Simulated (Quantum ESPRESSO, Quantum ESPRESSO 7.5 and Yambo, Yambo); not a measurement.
# A GW chain in Yambo: CaS (Oldhamite)

Aim: the G0W0 gap of CaS (Oldhamite) on PBE, step by step.

Method: PBE and many-body steps on it, plane waves, in Quantum ESPRESSO 7.5 and Yambo 5.3.0.

The database entry behind the starting cell differs from later determinations by our own check (0.1 to 0.3 % short, probably kX units), so it need not match the best structure at ambient conditions.

## (1) Set-up

Symmetry: Fm-3m, No. 225, cubic system. The conventional cell has a = 5.686 Å, b = 5.686 Å, c = 5.686 Å, α = 90.00°, β = 90.00°, γ = 90.00°. Nearest to Ca lie 6 S at 2.84 Å. Nearest to S lie 6 Ca at 2.84 Å. Farther neighbours and most contacts between anions are not listed.

The cell and positions come from the Crystallography Open Database and are kept as given unless a step says otherwise.

## (2) Ground state

This step: Quantum ESPRESSO 7.5; DFT, PBE, plane waves, norm-conserving pseudopotentials.

The ground-state density comes first.

File pw.in:

```
&control
  calculation = 'scf'
  prefix = 'x'
  outdir = 'o'
  pseudo_dir = 'pseudo'
/
&system
  ibrav = 0
  nat = 2
  ntyp = 2
  ecutwfc = 56.0
  nbnd = 13
  force_symmorphic = .true.
/
&electrons
  conv_thr = 1e-10
  electron_maxstep = 80
  mixing_beta = 0.5
/
ATOMIC_SPECIES
  Ca 40.078 Ca.upf
  S 32.06 S.upf
CELL_PARAMETERS angstrom
  -0.0000000000 2.8430000000 2.8430000000
  2.8430000000 0.0000000000 2.8430000000
  2.8430000000 2.8430000000 0.0000000000
ATOMIC_POSITIONS crystal
  Ca 0.0000000000 0.0000000000 0.0000000000
  S 0.5000000000 0.5000000000 0.5000000000
K_POINTS automatic
  6 6 6 0 0 0
```

Started as:

```sh
OMP_NUM_THREADS=1 mpirun -n 4 pw.x -nk 4 -in pw.in > pw.out
```

Output:

```text
Program PWSCF v.7.5 starts

     This program is part of the open-source Quantum ESPRESSO suite
     for quantum simulation of materials; please cite
         "P. Giannozzi et al., J. Phys.:Condens. Matter 21 395502 (2009);
         "P. Giannozzi et al., J. Phys.:Condens. Matter 29 465901 (2017);
         "P. Giannozzi et al., J. Chem. Phys. 152 154105 (2020);
     in publications or presentations arising from this work. More details at
     Message from routine setup:
     using ibrav=0 with symmetry is DISCOURAGED, use correct ibrav instead

     G-vector sticks info

     bravais-lattice index     =            0
     lattice parameter (alat)  =       7.5979  a.u.
     unit-cell volume          =     310.1396 (a.u.)^3
     number of atoms/cell      =            2
     number of atomic types    =            2
     number of electrons       =        16.00
     number of Kohn-Sham states=           13
     kinetic-energy cutoff     =      56.0000  Ry
     charge density cutoff     =     224.0000  Ry
     scf convergence threshold =      1.0E-10
     mixing beta               =       0.5000
     number of iterations used =            8  plain     mixing
     Exchange-correlation= PBE
                           (   1   4   3   4   0   0   0)

     celldm(1)=   7.597850  celldm(2)=   0.000000  celldm(3)=   0.000000
     celldm(4)=   0.000000  celldm(5)=   0.000000  celldm(6)=   0.000000

     crystal axes: (cart. coord. in units of alat)
               a(1) = (  -0.000000   0.707107   0.707107 )
               a(2) = (   0.707107   0.000000   0.707107 )
               a(3) = (   0.707107   0.707107   0.000000 )

     reciprocal axes: (cart. coord. in units 2 pi/alat)
               b(1) = ( -0.707107  0.707107  0.707107 )
               b(2) = (  0.707107 -0.707107  0.707107 )
               b(3) = (  0.707107  0.707107 -0.707107 )
     Pseudo is Norm-conserving + core correction, Zval = 10.0
     Generated using ONCVPSP code by D. R. Hamann
     Using radial grid of 1766 points,  6 beta functions with:
     Pseudo is Norm-conserving + core correction, Zval =  6.0
     Generated using ONCVPSP code by D. R. Hamann
     Using radial grid of 1146 points,  6 beta functions with:
     Ca               10.00    40.07800     Ca( 1.00)
     S                 6.00    32.06000     S ( 1.00)

     48 Sym. Ops., with inversion, found

   Cartesian axes

     site n.     atom                  positions (alat units)
         1        Ca     tau(   1) = (   0.0000000   0.0000000   0.0000000  )
         2        S      tau(   2) = (   0.7071068   0.7071068   0.7071068  )

     number of k points=    16
                       cart. coord. in units 2pi/alat
        k(    1) = (   0.0000000   0.0000000   0.0000000), wk =   0.0092593
        k(    2) = (   0.1178511   0.1178511  -0.1178511), wk =   0.0740741
        k(    3) = (   0.2357023   0.2357023  -0.2357023), wk =   0.0740741
        k(    4) = (  -0.3535534  -0.3535534   0.3535534), wk =   0.0370370
        k(    5) = (   0.2357023   0.0000000  -0.0000000), wk =   0.0555556
        k(    6) = (   0.3535534   0.1178511  -0.1178511), wk =   0.2222222
        k(    7) = (  -0.2357023  -0.4714045   0.4714045), wk =   0.2222222
        k(    8) = (  -0.1178511  -0.3535534   0.3535534), wk =   0.2222222
        k(    9) = (   0.0000000  -0.2357023   0.2357023), wk =   0.1111111
        k(   10) = (   0.4714045   0.0000000  -0.0000000), wk =   0.0555556
     [... 4 further rows ...]
        k(   15) = (  -0.1178511  -0.3535534   0.5892557), wk =   0.2222222
        k(   16) = (  -0.7071068   0.2357023   0.0000000), wk =   0.1111111

     Dense  grid:    17477 G-vectors     FFT dimensions: (  40,  40,  40)

     Initial potential from superposition of free atoms

     starting charge      15.9950, renormalised to      16.0000
     Starting wfcs are    9 randomized atomic wfcs +    4 random wfcs

     per-process dynamical memory:    18.8 Mb

     Self-consistent Calculation

     iteration #  1     ecut=    56.00 Ry     beta= 0.50

     Threshold (ethr) on eigenvalues was too large:
     Diagonalizing with lowered threshold

     total energy              =     -99.79978932 Ry
     estimated scf accuracy    <       0.07258616 Ry

     iteration #  2     ecut=    56.00 Ry     beta= 0.50

     total energy              =     -99.81481625 Ry
     estimated scf accuracy    <       0.00497535 Ry

     iteration #  3     ecut=    56.00 Ry     beta= 0.50

     total energy              =     -99.81598945 Ry
     estimated scf accuracy    <       0.00104418 Ry

     iteration #  4     ecut=    56.00 Ry     beta= 0.50

     total energy              =     -99.81605681 Ry
     estimated scf accuracy    <       0.00005535 Ry

     iteration #  5     ecut=    56.00 Ry     beta= 0.50

     total energy              =     -99.81607126 Ry
     estimated scf accuracy    <       0.00000612 Ry

     iteration #  6     ecut=    56.00 Ry     beta= 0.50

     total energy              =     -99.81607102 Ry
     estimated scf accuracy    <       0.00001055 Ry

     iteration #  7     ecut=    56.00 Ry     beta= 0.50

     total energy              =     -99.81607414 Ry
     estimated scf accuracy    <       0.00000083 Ry

     iteration #  8     ecut=    56.00 Ry     beta= 0.50

     total energy              =     -99.81607424 Ry
     estimated scf accuracy    <       0.00000005 Ry

     iteration #  9     ecut=    56.00 Ry     beta= 0.50

     total energy              =     -99.81607425 Ry
     estimated scf accuracy    <          1.2E-09 Ry

     iteration # 10     ecut=    56.00 Ry     beta= 0.50

     total energy              =     -99.81607425 Ry
     estimated scf accuracy    <          4.7E-10 Ry

     iteration # 11     ecut=    56.00 Ry     beta= 0.50

     End of self-consistent calculation

          k = 0.0000 0.0000 0.0000 (  2133 PWs)   bands (ev):

   -33.1249 -14.0988 -14.0988 -14.0988  -5.2458   6.0893   6.0893   6.0893
    10.2521  10.2521  10.2521  10.2720  10.8440

          k = 0.1179 0.1179-0.1179 (  2181 PWs)   bands (ev):

   -33.1226 -14.1423 -14.1022 -14.1022  -5.0593   5.0445   5.7210   5.7210
    10.2673  10.6413  10.6413  11.4965  11.5458

          k = 0.2357 0.2357-0.2357 (  2181 PWs)   bands (ev):

   -33.1168 -14.2267 -14.1088 -14.1088  -4.6546   3.5943   5.1591   5.1591
    10.6312  11.5725  11.5725  12.7799  13.0616

          k =-0.3536-0.3536 0.3536 (  2186 PWs)   bands (ev):

     [... further k-points ...]

     highest occupied, lowest unoccupied level (ev):     6.0893    8.4427

!    total energy              =     -99.81607425 Ry
     estimated scf accuracy    <          7.9E-11 Ry

     The total energy is the sum of the following terms:
     one-electron contribution =     -27.27861282 Ry
     hartree contribution      =      18.83742880 Ry
     xc contribution           =     -21.17382928 Ry
     ewald contribution        =     -70.20106095 Ry

     convergence has been achieved in  11 iterations

     XML data file, charge density, pseudopotentials, collected wavefunctions

=------------------------------------------------------------------------------=
   JOB DONE.
=------------------------------------------------------------------------------=
```

The job ended after 5.3 s (4 MPI ranks of Intel Xeon Platinum 8259CL at 2.50GHz (Skylake/Cascade Lake), shared host; peak memory 0.27 GiB).

Numbers from this step:

```yaml
total_energy: -1358.0669 eV
gap: 2.353 eV
k_of_the_valence_top: 0, 0, 0
k_of_the_conduction_bottom: 0, -0.5, -0.5
least_direct_gap: 3.162 eV
```

The gap is indirect, with the least direct gap 0.81 eV higher.

## (3) Bands along the symmetry lines

Levels along a band path, at the cheap level, show where the edges lie and whether the meshes to come will hold them.

File pw.in:

```
&control
  calculation = 'bands'
  prefix = 'x'
  outdir = 'o'
  pseudo_dir = 'pseudo'
/
&system
  ibrav = 0
  nat = 2
  ntyp = 2
  ecutwfc = 56.0
  nbnd = 14
  force_symmorphic = .true.
/
&electrons
  conv_thr = 1e-9
  electron_maxstep = 80
  diago_full_acc = .true.
  diago_thr_init = 5e-6
/
ATOMIC_SPECIES
  Ca 40.078 Ca.upf
  S 32.06 S.upf
CELL_PARAMETERS angstrom
  -0.0000000000 2.8430000000 2.8430000000
  2.8430000000 0.0000000000 2.8430000000
  2.8430000000 2.8430000000 0.0000000000
ATOMIC_POSITIONS crystal
  Ca 0.0000000000 0.0000000000 0.0000000000
  S 0.5000000000 0.5000000000 0.5000000000
K_POINTS crystal
  50
  0.00000000 0.00000000 0.00000000 1
  0.06250000 0.00000000 0.06250000 1
  0.12500000 0.00000000 0.12500000 1
  0.18750000 0.00000000 0.18750000 1
  0.25000000 0.00000000 0.25000000 1
  0.31250000 0.00000000 0.31250000 1
  0.37500000 0.00000000 0.37500000 1
  0.43750000 0.00000000 0.43750000 1
  0.50000000 0.00000000 0.50000000 1
  0.51562500 0.03125000 0.51562500 1
  0.53125000 0.06250000 0.53125000 1
  0.54687500 0.09375000 0.54687500 1
  0.56250000 0.12500000 0.56250000 1
  0.57812500 0.15625000 0.57812500 1
  0.59375000 0.18750000 0.59375000 1
  0.60937500 0.21875000 0.60937500 1
  0.62500000 0.25000000 0.62500000 1
  0.37500000 0.37500000 0.75000000 1
  0.32812500 0.32812500 0.65625000 1
  0.28125000 0.28125000 0.56250000 1
  0.23437500 0.23437500 0.46875000 1
  0.18750000 0.18750000 0.37500000 1
  0.14062500 0.14062500 0.28125000 1
  0.09375000 0.09375000 0.18750000 1
  0.04687500 0.04687500 0.09375000 1
  0.00000000 0.00000000 0.00000000 1
  0.06250000 0.06250000 0.06250000 1
  0.12500000 0.12500000 0.12500000 1
  0.18750000 0.18750000 0.18750000 1
  0.25000000 0.25000000 0.25000000 1
  0.31250000 0.31250000 0.31250000 1
  0.37500000 0.37500000 0.37500000 1
  0.43750000 0.43750000 0.43750000 1
  0.50000000 0.50000000 0.50000000 1
  0.50000000 0.46875000 0.53125000 1
  0.50000000 0.43750000 0.56250000 1
  0.50000000 0.40625000 0.59375000 1
  0.50000000 0.37500000 0.62500000 1
  0.50000000 0.34375000 0.65625000 1
  0.50000000 0.31250000 0.68750000 1
  0.50000000 0.28125000 0.71875000 1
  0.50000000 0.25000000 0.75000000 1
  0.50000000 0.21875000 0.71875000 1
  0.50000000 0.18750000 0.68750000 1
  0.50000000 0.15625000 0.65625000 1
  0.50000000 0.12500000 0.62500000 1
  0.50000000 0.09375000 0.59375000 1
  0.50000000 0.06250000 0.56250000 1
  0.50000000 0.03125000 0.53125000 1
  0.50000000 0.00000000 0.50000000 1
```

Output:

```text
[banner, memory and clock lines left out]
Program PWSCF v.7.5 starts

     Atomic positions and unit cell read from directory:
     o/x.save/

     Message from routine setup:
     using ibrav=0 with symmetry is DISCOURAGED, use correct ibrav instead

     G-vector sticks info

     bravais-lattice index     =            0
     lattice parameter (alat)  =       7.5979  a.u.
     unit-cell volume          =     310.1396 (a.u.)^3
     number of atoms/cell      =            2
     number of atomic types    =            2
     number of electrons       =        16.00
     number of Kohn-Sham states=           14
     kinetic-energy cutoff     =      56.0000  Ry
     charge density cutoff     =     224.0000  Ry
     Exchange-correlation= PBE
                           (   1   4   3   4   0   0   0)

     celldm(1)=   7.597850  celldm(2)=   0.000000  celldm(3)=   0.000000
     celldm(4)=   0.000000  celldm(5)=   0.000000  celldm(6)=   0.000000

     crystal axes: (cart. coord. in units of alat)
               a(1) = (  -0.000000   0.707107   0.707107 )
               a(2) = (   0.707107   0.000000   0.707107 )
               a(3) = (   0.707107   0.707107   0.000000 )

     reciprocal axes: (cart. coord. in units 2 pi/alat)
               b(1) = ( -0.707107  0.707107  0.707107 )
               b(2) = (  0.707107 -0.707107  0.707107 )
               b(3) = (  0.707107  0.707107 -0.707107 )
     Pseudo is Norm-conserving + core correction, Zval = 10.0
     Generated using ONCVPSP code by D. R. Hamann
     Using radial grid of 1766 points,  6 beta functions with:
     Pseudo is Norm-conserving + core correction, Zval =  6.0
     Generated using ONCVPSP code by D. R. Hamann
     Using radial grid of 1146 points,  6 beta functions with:
     Ca               10.00    40.07800     Ca( 1.00)
     S                 6.00    32.06000     S ( 1.00)

     48 Sym. Ops., with inversion, found

   Cartesian axes

     site n.     atom                  positions (alat units)
         1        Ca     tau(   1) = (   0.0000000   0.0000000   0.0000000  )
         2        S      tau(   2) = (   0.7071068   0.7071068   0.7071068  )

     number of k points=    50
                       cart. coord. in units 2pi/alat
        k(    1) = (   0.0000000   0.0000000   0.0000000), wk =   0.0400000
        k(    2) = (   0.0000000   0.0883883   0.0000000), wk =   0.0400000
        k(    3) = (   0.0000000   0.1767767   0.0000000), wk =   0.0400000
[...]
[... 38 further rows ...]
        k(   49) = (   0.0441942   0.7071068   0.0000000), wk =   0.0400000
        k(   50) = (   0.0000000   0.7071068   0.0000000), wk =   0.0400000

     Dense  grid:    17477 G-vectors     FFT dimensions: (  40,  40,  40)

     The potential is recalculated from file :
     o/x.save/charge-density

     Starting wfcs are    9 randomized atomic wfcs +    5 random wfcs

     Band Structure Calculation

     End of band structure calculation

          k = 0.0000 0.0000 0.0000 (  2133 PWs)   bands (ev):

   -33.1249 -14.0989 -14.0989 -14.0989  -5.2457   6.0894   6.0894   6.0894
    10.2521  10.2521  10.2521  10.2720  10.8440  10.8440

          k = 0.0000 0.0884 0.0000 (  2169 PWs)   bands (ev):

   -33.1249 -14.1054 -14.1008 -14.1008  -5.2091   5.8026   6.0320   6.0320
    10.1525  10.4031  10.4031  10.4581  10.8723  11.1384

          k = 0.0000 0.1768 0.0000 (  2173 PWs)   bands (ev):

   -33.1233 -14.1229 -14.1061 -14.1061  -5.1090   5.1927   5.8886   5.8886
     9.8912  10.7025  10.8148  10.8148  10.9549  12.0719

          k =-0.0000 0.2652 0.0000 (  2193 PWs)   bands (ev):

[...]
k = 0.0000 0.4419-0.0000 (  2185 PWs)   bands (ev):

[...]
k =-0.0000 0.5303 0.0000 (  2193 PWs)   bands (ev):

[...]
k = 0.0000 0.6187-0.0000 (  2200 PWs)   bands (ev):

[...]
k = 0.4640 0.4640-0.0000 (  2193 PWs)   bands (ev):

[...]
k = 0.3315 0.3315-0.0000 (  2197 PWs)   bands (ev):

[...]
k = 0.3094 0.7071-0.0000 (  2200 PWs)   bands (ev):

[...]
k = 0.2210 0.7071-0.0000 (  2196 PWs)   bands (ev):

[...]
k = 0.1768 0.7071-0.0000 (  2206 PWs)   bands (ev):

[...]
k = 0.0442 0.7071 0.0000 (  2208 PWs)   bands (ev):

   -33.1107 -14.2222 -14.1489 -14.1486  -4.6140   3.8124   5.2477   5.2490
     8.5005  11.7209  12.1888  12.8564  12.8687  12.8830

          k = 0.0000 0.7071 0.0000 (  2200 PWs)   bands (ev):

   -33.1107 -14.2229 -14.1482 -14.1482  -4.6184   3.8048   5.2803   5.2803
     8.4427  11.6895  12.1351  12.8757  12.8827  12.8827

     XML data file, pseudopotentials, collected wavefunctions
```

The job ended after 5.4 s (4 MPI ranks; peak memory 0.23 GiB).

This step gave:

```
gap                        : 2.353 eV
k of the valence top       : 0, 0, 0
k of the conduction bottom : 0.5, 0, 0.5
least direct gap           : 3.162 eV
```

The gap is 2.353 eV, as in the run before at this level.

The electronic bands at the labelled points (eV, zero at the top of the highest filled band; v1 is the highest filled band, c1 the lowest empty one):

```csv
point,v4,v3,v2,v1,c1,c2,c3,c4
Γ,-11.34,0.00,0.00,0.00,4.16,4.16,4.16,4.18
halfway,-10.92,-1.97,-0.53,-0.53,3.10,5.15,5.21,5.90
X,-10.71,-2.28,-0.81,-0.81,2.35,5.60,6.05,6.79
halfway,-10.68,-2.22,-1.19,-0.88,2.76,5.87,6.41,6.67
U,-10.61,-2.04,-1.87,-1.02,3.68,6.31,6.43,6.44
jump to K,-10.61,-2.04,-1.87,-1.02,3.68,6.31,6.43,6.44
halfway,-10.83,-2.10,-0.90,-0.89,4.63,4.96,5.25,5.84
Γ,-11.34,0.00,0.00,0.00,4.16,4.16,4.16,4.18
halfway,-10.95,-1.83,-0.67,-0.67,4.29,4.97,4.97,6.18
L,-10.52,-3.10,-1.16,-1.16,5.23,6.07,6.20,6.20
halfway,-10.56,-2.64,-1.50,-1.17,4.99,5.31,6.45,6.77
W,-10.59,-1.79,-1.79,-1.55,4.83,4.83,6.01,6.43
halfway,-10.65,-2.16,-1.21,-1.20,3.16,5.83,6.32,6.60
X,-10.71,-2.28,-0.81,-0.81,2.35,5.60,6.05,6.79
```

The electronic bands as a text plot (rows in eV, shown from -8.0 to 4.8 only):

```
    4.5 |++++              +    ++++++++++++++++           +
    4.0 |++++                      +++++++++                +
    3.4 |    +           ++
    2.9 |     ++++     ++                                    ++
    2.4 |         +++++                                        ++
    1.8 |
    1.3 |
    0.8 |
    0.2 |*                            **
   -0.3 | ******                 *****  ****
   -0.8 |  **   ***********   *******    ** ****              ***
   -1.4 |    *         **  ***** **        *    **************
   -1.9 |     **         ***    *           *           *****
   -2.4 |       *********  *****             **       ***    ****
   -3.0 |                                      *******
   -3.5 |
   -4.0 |
   -4.5 |
   -5.1 |
   -5.6 |
   -6.1 |
   -6.7 |
   -7.2 |
   -7.7 |
         Γ           X  U|K            Γ         L        W     X
```

(Part 1 of 3 ends here.)

[Paths, hosts, dates, memory and timing lines, banners, echoed tables and standing remarks are left out of the program output.]

[Logs are printed without paths, hosts, clocks, repeated set-up lines and the standing remarks that a program may print on its own settings, such as how far it seeks lower states.]

[Runs of the session that timed out or met a known fault of the program may be left out.]

[Hosts, paths, dates, database ids (printed as entryN), source tags and the programs' standing remarks are cut or masked in the printed files.]
